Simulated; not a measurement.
# Mg_Al (+1) in a 72-atom cell of AlN (P6_3mc), part 2 of 2

Aim: the structure, spin and electronic states of Mg_Al in AlN (P6_3mc) with charge +1. The model is a cell of 72 host atoms with 1 Al taken out and 1 Mg put in.

Plane-wave PAW DFT, r2SCAN and HSE06; relaxation and single points of a defect supercell at fixed charge in a uniform background.

So far: The structure; Geometry, r2SCAN.

**3. Relaxation, HSE06**

Level of this step: plane-wave PAW DFT, HSE06; relaxation of all atoms of a supercell at fixed charge in a uniform background; PAW set soft_1.

A change of functional changes the forces, most of all where a carrier localises, so the structure is relaxed again under HSE06.

The input, qp1.hrelax/input.yaml:

```yaml
crystal:
  checkpoint: "../qp1.relax.run"
  host: checkpoint
total_charge: 1
basis:
  ecutwfc: 420
  xc_grid: 2
hamiltonian:
  xc: hse06
  pseudopotentials: { kind: paw, paw: { folder: soft_1 } }
kpoints:
  mp_grid: { grid: [1, 1, 1], shift: [0.25, 0.25, 0.25] }
scf:
  occupations: { method: fixed }
  max_iter: 80
output:
  forces: true
  charged_corrections:
    epsilon: [4.49, 4.49, 4.72]
    static_epsilon: [8.15, 8.15, 9.65]
    defect_position: [0.444444, 0.555556, 0.499602]
relax:
  f_tol: 0.03
  max_steps: 40
  escape_saddle: false
checkpoint:
  write: "../qp1.hrelax.run"
  compress: false
  write_wavefunctions: true
  write_every: 100000
```

Launch:

```console
dft run input.yaml --threads 8 --pin off --max-ram 18841MiB --backend cpu --events-out ev --progress --plain --runs-dir out
```

Numbers of over 12 decimals in the logs are rounded to 6 here.

The program printed:

```text
[...]
Warning: kpoints.mp_grid.shift: disabling space-group detection — at a shift other than 0 and half a step a hybrid functional's run that is held to the crystal's symmetry can end above its lowest state, and by default nothing tells of it, so the full k-mesh [...]
crystal.checkpoint: the structure is that of <dir>, a `relax` run, at its step 7: its result, under r2scan at a charge of 1 e; 72 atoms read, 0 with a starting moment; this deck's functional is hse06; no density is read with it (checkpoint.read); [...]
exact exchange: scf.exx.singularity resolves to wigner_seitz, which cuts the screened interaction at the faces of the exchange supercell's Wigner-Seitz cell, so that each pair interacts once, at the shortest of its separations (the periodic images that this [...]
[...]
davidson cushion auto → on  (no smearing: the cushion is to keep the highest requested band from converging to the state above it; pin scf.eigensolver.cushion to override)
Crystal: 72 atoms, lattice volume = 748.907 Å³
Basis set: ecut = 420 eV, 14685 PW (Γ), exchange–correlation on 128×128×144 points (8 copies of the dense FFT grid, shifted against one another)
Bands: 219, of which v1, the nominal top of the filled ones, is band 147 counted from 1 (146 counted from 0)
Symmetry: 1 space group operations
k-points: 1
[...]
SCF iter   1: F=—  HF=-34716.797832 eV  |F-HF|=—  |Δ(HF+E_count)|=         —  Δρ=1.40e-1  dr2=1.80e2  ethr=1.00e-1  ⟨swp⟩=5.0  Hψ=838  notcnv=0
[...]
SCF iter  29: F=-34663.669954 eV  HF=-34663.669954 eV  |F-HF|=1.38e-8  |Δ(HF+E_count)|=   2.30e-8  Δρ=1.22e-6  dr2=1.58e-8  ethr=5.48e-12 (applied; sched 5.38e-12)  ⟨swp⟩=5.0  Hψ=1102  notcnv=0  defer=39
SCF 1 converged in 29 iterations: F = -34663.669954 eV  dr2 = 1.58e-8
[...]
Exchange kernel: α = 0.2500, screened, ω = 0.2079 Å⁻¹, Wigner–Seitz truncation, v(0) = 858.6100 eV·Å³, q-mesh 1×1×1, nearest image of the exchange supercell L = 9.32 Å, pair-density grid 45×45×48, without the augmentation charges, whose exchange is taken in [...]
Frozen-core exchange: fock
[...]
SCF iter  16: F=-34679.120342 eV  HF=-34679.120349 eV  |F-HF|=6.81e-6  |Δ(HF+E_count)|=   5.70e-6  Δρ=2.29e-5  dr2=4.52e-6  ethr=1.60e-8  ⟨swp⟩=4.0  Hψ=538  notcnv=0
SCF 2 stopped early in 16 iterations: F = -34679.120342 eV  dr2 = 4.52e-6
  Residual-converged pass: ⟨swp⟩=4.0  Hψ=559  notcnv=0  max |occ|·‖R‖ = 5.0e-6 eV (tolerance 6.7e-6 eV)  dr2=4.54e-6  dr2_onsite=9.67e-8  max |Δocc| = 0.0e0
hybrid outer 1: dexx = +1.105e-1 eV, tail = 6.14e-5 eV
SCF iter   1: F=—  HF=-34679.119751 eV  |F-HF|=—  |Δ(HF+E_count)|=         —  Δρ=2.36e-5  dr2=6.19e-6  ethr=1.04e-7  ⟨swp⟩=4.0  Hψ=499  notcnv=0
[...]
SCF iter   5: F=-34679.119751 eV  HF=-34679.119751 eV  |F-HF|=3.92e-8  |Δ(HF+E_count)|=   1.17e-8  Δρ=3.84e-6  dr2=8.31e-8  ethr=3.31e-10  ⟨swp⟩=4.0  Hψ=496  notcnv=0  defer=2
SCF 3 converged in 5 iterations: F = -34679.119751 eV  dr2 = 8.31e-8
[...]
hybrid outer 2: dexx = +1.811e-6 eV, tail = 1.78e-7 eV, Δε = 1.41e-3 eV (about 1.10e-4 eV left of the loop's levels), ΔF = 1.80e-3 eV/Å (tail 6.10e-4)
WARN: the filled states extend beyond the cell (their overlap across the Brillouin zone is 0.143, against 0 in a metal and nearly 1 for localised states). With one k-point a hybrid's gap, moments and forces can then be wrong. [...]
relax step   1: F+E_penalty+E_count = -34679.11975150 eV  Δ(F+E_penalty+E_count) = +0.000e0 eV  max|allowed force component| = 1.989e-1 eV/Å  Δτ_max = 0.0000 Å  (50 SCF iters, accepted)
[...]
relax step   2: F+E_penalty+E_count = -34679.12554592 eV  Δ(F+E_penalty+E_count) = -5.794e-3 eV  max|allowed force component| = 1.368e-1 eV/Å  Δτ_max = 0.0061 Å  (15 SCF iters, dr2 threshold 2.47e-6 eV, accepted)
relax step   3: F+E_penalty+E_count = -34679.13086089 eV  Δ(F+E_penalty+E_count) = -5.315e-3 eV  max|allowed force component| = 4.409e-2 eV/Å  Δτ_max = 0.0204 Å  (22 SCF iters, dr2 threshold 1.17e-6 eV, accepted)
[...]
relax step   4: F+E_penalty+E_count = -34679.13146766 eV  Δ(F+E_penalty+E_count) = -6.068e-4 eV  max|allowed force component| = 1.986e-2 eV/Å  Δτ_max = 0.0069 Å  (16 SCF iters, accepted)
hybrid SCF converged: 2 outer / 16 inner (+0 warm-up), last move |dexx| = 2.78e-7 eV, tail = 5.86e-8 eV
Stability not checked: this state was not tested for a lower state beside it, because the functional holds exact exchange (a hybrid, or Hartree-Fock), whose exchange loop this test does not read (fock_operator; see scf.lower_state_search)
Free energy (F): -34679.131468 eV
[...]
Internal energy: -34679.131468 eV  (E = F + TS)
E sigma→0 (E₀):  -34679.131468 eV
Fermi energy:    6.051888 eV
[...]
--- Forces (eV/Å), atoms counted from 1 ---
  atom   1  Al     0.00172175    -0.00165785    -0.00092202
  atom   2  Al     0.01105211     0.00286113     0.00383531
  [... 6 atoms left out ...]
  atom   9  Al     0.00339321     0.00140717    -0.00494546
  [... 1 atom left out ...]
  atom  11  N      0.00214955     0.00253595     0.01986476
  [... 1 atom left out ...]
  atom  13  Al     0.00265043     0.00289147    -0.01161978
  [... 19 atoms left out ...]
  atom  33  Al     0.00957085    -0.00376206     0.01670654
  atom  34  Mg     0.00137694     0.00128738    -0.01056917
  atom  35  N     -0.01336455     0.00637629     0.01159389
  atom  36  N     -0.00278988     0.00010036    -0.00875751
  [... 3 atoms left out ...]
  atom  40  N     -0.01370563     0.00063330    -0.00307501
  atom  41  Al    -0.00030782     0.00739420     0.00740605
  [... 1 atom left out ...]
  atom  43  N     -0.00150558    -0.00492019     0.01031036
  [... 29 atoms left out ...]
  max |Σ_I F_I| component: 5.95e-4 eV/Å
[...]
--- Band table (eV) ---
[...]
guard bands above this table: 20 of the run's 219 bands. The solve was not asked for them (output.publish_guard_bands: true or output.eigenvalues: true publishes all)
--- Relaxed structure (4 steps of the walk, 4 accepted, 0 SCFs on fresh bases) ---
  F+E_penalty+E_count = -34679.13146766 eV   max|allowed force component| = 1.986e-2 eV/Å
  atoms:
    - { symbol: Al, position: [0.221468, 0.111243, 0.250012] }
    - { symbol: Al, position: [0.109657, 0.222205, 0.499336] }
    [... 6 atoms left out ...]
    - { symbol: Al, position: [0.217673, 0.442629, 0.250018] }
    [... 1 atom left out ...]
    - { symbol: N, position: [0.206916, 0.437739, 0.437551] }
    [... 1 atom left out ...]
    - { symbol: Al, position: [0.217459, 0.442290, 0.749633] }
    [... 19 atoms left out ...]
    - { symbol: Al, position: [0.555380, 0.442558, 0.248381] }
    - { symbol: Mg, position: [0.443196, 0.555263, 0.492850] }
    - { symbol: N, position: [0.564913, 0.435860, 0.438448] }
    - { symbol: N, position: [0.443427, 0.554537, 0.193314] }
    [... 3 atoms left out ...]
    - { symbol: N, position: [0.446475, 0.556027, 0.708874] }
    - { symbol: Al, position: [0.555502, 0.779000, 0.249188] }
    [... 1 atom left out ...]
    - { symbol: N, position: [0.563351, 0.794830, 0.438613] }
    [... 29 atoms left out ...]
```

Run time: 7.7 min. Hardware: 8 threads of Arm Neoverse V1, shared host; peak memory 2.1 GiB.

Relaxation path:

| step | energy less that of the first step (eV) | largest force component (eV/Å) |
| --- | --- | --- |
| 1 | 0.0000 | 0.1989 |
| 2 | -0.0058 | 0.1368 |
| 3 | -0.0111 | 0.0441 |
| 4 | -0.0117 | 0.0199 |

The atoms that moved most (Å):

| atom | dx | dy | dz | length |
| --- | --- | --- | --- | --- |
| Mg34 | -0.005 | -0.001 | -0.030 | 0.030 |
| N40 | 0.004 | -0.001 | 0.016 | 0.016 |
| Al37 | 0.014 | -0.007 | 0.001 | 0.016 |
| Al45 | 0.001 | 0.015 | -0.003 | 0.015 |
| Al13 | -0.012 | -0.007 | -0.002 | 0.014 |
| N35 | 0.005 | -0.003 | 0.007 | 0.009 |
| Al26 | -0.002 | -0.007 | 0.003 | 0.008 |
| N36 | 0.000 | 0.000 | 0.008 | 0.008 |

The largest force component ends at 0.0199 eV/Å, within the tolerance of 0.03 eV/Å. The energy fell by 0.01 eV.

Neighbours of Mg34 at the end:

| atom | distance (Å) |
| --- | --- |
| N11 | 1.985 |
| N43 | 2.008 |
| N35 | 2.020 |
| N40 | 2.151 |
| N36 | 2.982 |
| Al41 | 3.024 |
| Al9 | 3.026 |
| Al33 | 3.036 |

**4. Single point on the relaxed structure**

This run also reports how far each state near the gap is spread.

The input, qp1.hyb/input.yaml:

```yaml
crystal:
  checkpoint: "../qp1.hrelax.run"
  host: checkpoint
total_charge: 1
basis:
  ecutwfc: 420
  xc_grid: 2
hamiltonian:
  xc: hse06
  pseudopotentials: { kind: paw, paw: { folder: soft_1 } }
kpoints:
  mp_grid: { grid: [1, 1, 1], shift: [0.25, 0.25, 0.25] }
scf:
  occupations: { method: fixed }
  max_iter: 80
output:
  forces: true
  charged_corrections:
    epsilon: [4.49, 4.49, 4.72]
    static_epsilon: [8.15, 8.15, 9.65]
    defect_position: [0.444444, 0.555556, 0.499602]
  eigenvalues: true
  eigenstates: { localisation: true }
  populations: true
checkpoint:
  read: "../qp1.hrelax.run"
  write: "../qp1.hyb.run"
  compress: false
  write_wavefunctions: false
  write_every: 100000
```

The program printed:

```text
[...]
Crystal: 72 atoms, lattice volume = 748.907 Å³
Basis set: ecut = 420 eV, 14685 PW (Γ), exchange–correlation on 128×128×144 points (8 copies of the dense FFT grid, shifted against one another)
Bands: 219, of which v1, the nominal top of the filled ones, is band 147 counted from 1 (146 counted from 0)
Symmetry: 1 space group operations
k-points: 1
[...]
Stability of the state it starts from, as read at its close in the unpolarized treatment: not read, because the functional holds exact exchange (a hybrid, or Hartree-Fock), whose exchange loop this test does not read (fock_operator)
[...]
Frozen-core exchange: fock
[...]
SCF iter   3: F=-34679.131468 eV  HF=-34679.131468 eV  |F-HF|=7.34e-9  |Δ(HF+E_count)|=   7.12e-8  Δρ=1.11e-6  dr2=1.77e-8  ethr=2.61e-11  ⟨swp⟩=4.0  Hψ=589  notcnv=0
SCF 1 converged in 3 iterations: F = -34679.131468 eV  dr2 = 1.77e-8
[...]
atom  36  N     -0.00280757     0.00010961    -0.00870837
  [... 3 atoms left out ...]
  atom  40  N     -0.01373056     0.00061266    -0.00304620
  atom  41  Al    -0.00032066     0.00739497     0.00744653
  [... 1 atom left out ...]
  atom  43  N     -0.00148771    -0.00493513     0.01036115
  [... 29 atoms left out ...]
  max |Σ_I F_I| component: 6.44e-5 eV/Å
[...]
F Makov-Payne    = n/a  (the rows are of the electrons' constant alone; dft place-levels tells what screens the charge)
[...]
--- Band table (eV) ---
[...]
--- Löwdin populations: 72 sites ---
  site symbol       q [e]
     0     Al      1.8772
     1     Al      1.8972
  [... 6 atoms left out ...]
     8     Al      1.9047
  [... 1 atom left out ...]
    10      N      6.1618
  [... 1 atom left out ...]
    12     Al      1.8993
  [... 19 atoms left out ...]
    32     Al      1.9047
    33     Mg      8.3708
    34      N      6.0764
    35      N      6.0245
  [... 3 atoms left out ...]
    39      N      5.9598
    40     Al      1.9054
  [... 1 atom left out ...]
    42      N      6.1118
  [... 29 atoms left out ...]
  spilling = 0.008145 (of n_electrons = 294.000000)
[key lines of the parts left out:]
Free energy (F): -34679.131468 eV
Fermi energy:    6.051882 eV
```

Elapsed: 1.7 min, on 8 threads; peak memory 2.1 GiB; 13 min of CPU time.

In the SCF lines HF is the Harris–Foulkes energy and dr2 the Hartree energy of the density residual, in eV; the loop may stop once dr2 is under the threshold and the program's other checks hold. Hψ counts applications of the Hamiltonian.

States next to the filling edge at the first k-point, on the run's own zero (eigenstates.tsv). The participation number counts the atoms that a state is spread over, of 72; bands count from 0.

| spin | band | energy (eV) | occupation | participation | largest share on | share |
| --- | --- | --- | --- | --- | --- | --- |
| both | 141 | 5.627 | 2.00 | 41.5 | N35 | 0.05 |
| both | 142 | 5.715 | 2.00 | 28.4 | N43 | 0.09 |
| both | 143 | 5.747 | 2.00 | 36.0 | N11 | 0.07 |
| both | 144 | 5.865 | 2.00 | 38.3 | N19 | 0.05 |
| both | 145 | 5.961 | 2.00 | 37.2 | N51 | 0.05 |
| both | 146 | 6.052 | 2.00 | 13.5 | N11 | 0.17 |
| both | 147 | 6.405 | 0.00 | 15.8 | N40 | 0.18 |
| both | 148 | 12.931 | 0.00 | 68.4 | Al37 | 0.02 |
| both | 149 | 12.960 | 0.00 | 67.3 | Al53 | 0.02 |
| both | 150 | 13.135 | 0.00 | 68.4 | N72 | 0.02 |
| both | 151 | 13.207 | 0.00 | 64.3 | Al22 | 0.03 |

Under HSE06 at one point at (¼, ¼, ¼), the highest filled state is spread over 14 of 72 atoms, and the lowest empty one, 0.35 eV above it, is spread over 16 of 72 atoms.

Valence electrons by atom (Löwdin), nearest atoms first, with the excess over far atoms of the same element, which can also hold differences between inequivalent host sites (the log counts sites from 0):

| atom | distance from the centre (Å) | electrons | excess |
| --- | --- | --- | --- |
| Mg34 | 0.07 | 8.371 | - |
| N11 | 2.01 | 6.162 | 0.132 |
| N43 | 2.02 | 6.112 | 0.082 |
| N35 | 2.03 | 6.076 | 0.047 |
| N40 | 2.08 | 5.960 | -0.070 |
| N36 | 3.05 | 6.024 | -0.005 |
| Al41 | 3.08 | 1.905 | 0.030 |
| Al33 | 3.09 | 1.905 | 0.029 |

**5. Results**

| Quantity | Value |
| --- | --- |
| charge | +1 |
| total moment | none, the run has no spin polarisation |
| energy over the lowest state of this charge, uncorrected | 0.62 eV |
| energy gained in the first finished relaxation of this state as set up | 2.61 eV, from the randomly displaced start |
| largest displacement from the ideal sites (HSE06) | 0.18 Å, counted against the far atoms |
| neighbours of Mg34 (HSE06) | N 1.98, N 2.01, N 2.02, N 2.15, N 2.98, Al 3.02, Al 3.03, Al 3.04 Å |
| move of Mg34 off its site | 0.07 Å |
| highest filled state at the first k-point | spread over 14 of 72 atoms |
| lowest empty state at the first k-point | 0.35 eV above it, spread over 16 of 72 atoms |

What this shows: At charge +1 the cell relaxes by 2.61 eV from its start (a figure that depends in part on that start) in its first finished relaxation; after the last one (HSE06) atoms stand up to 0.18 Å from the ideal sites; at the first k-point the highest filled state is spread over 14 of 72 atoms and the lowest empty one lies 0.35 eV above it. Another run of this charge, with another spin or start, lies 0.62 eV lower under HSE06 at one point at (¼, ¼, ¼), so this is not the ground state. The energy fell by 2.612 eV from the randomly displaced start; against the sites as typed, N40 ends farthest off, by 0.16 Å, once the mean shift is taken out. Under HSE06, from the first step to the last the energy fell by 0.012 eV, and the largest move was 0.030 Å (Mg34). What this leaves open: one k-point off the zone centre stands for the whole zone.

[Logs are printed without paths, hosts, clocks, repeated set-up lines and the standing remarks that a program may print on its own settings, such as how far it seeks lower states.]

[Hosts, paths, dates, database ids (printed as entryN), source tags and the programs' standing remarks are cut or masked in the printed files.]

[A defect's name tells the site on which it was built; relaxed atoms can leave that site.]

[For some hosts the program warned that the k-mesh of the response run may be too coarse for force constants and the static dielectric constant; such warnings are not shown here.]
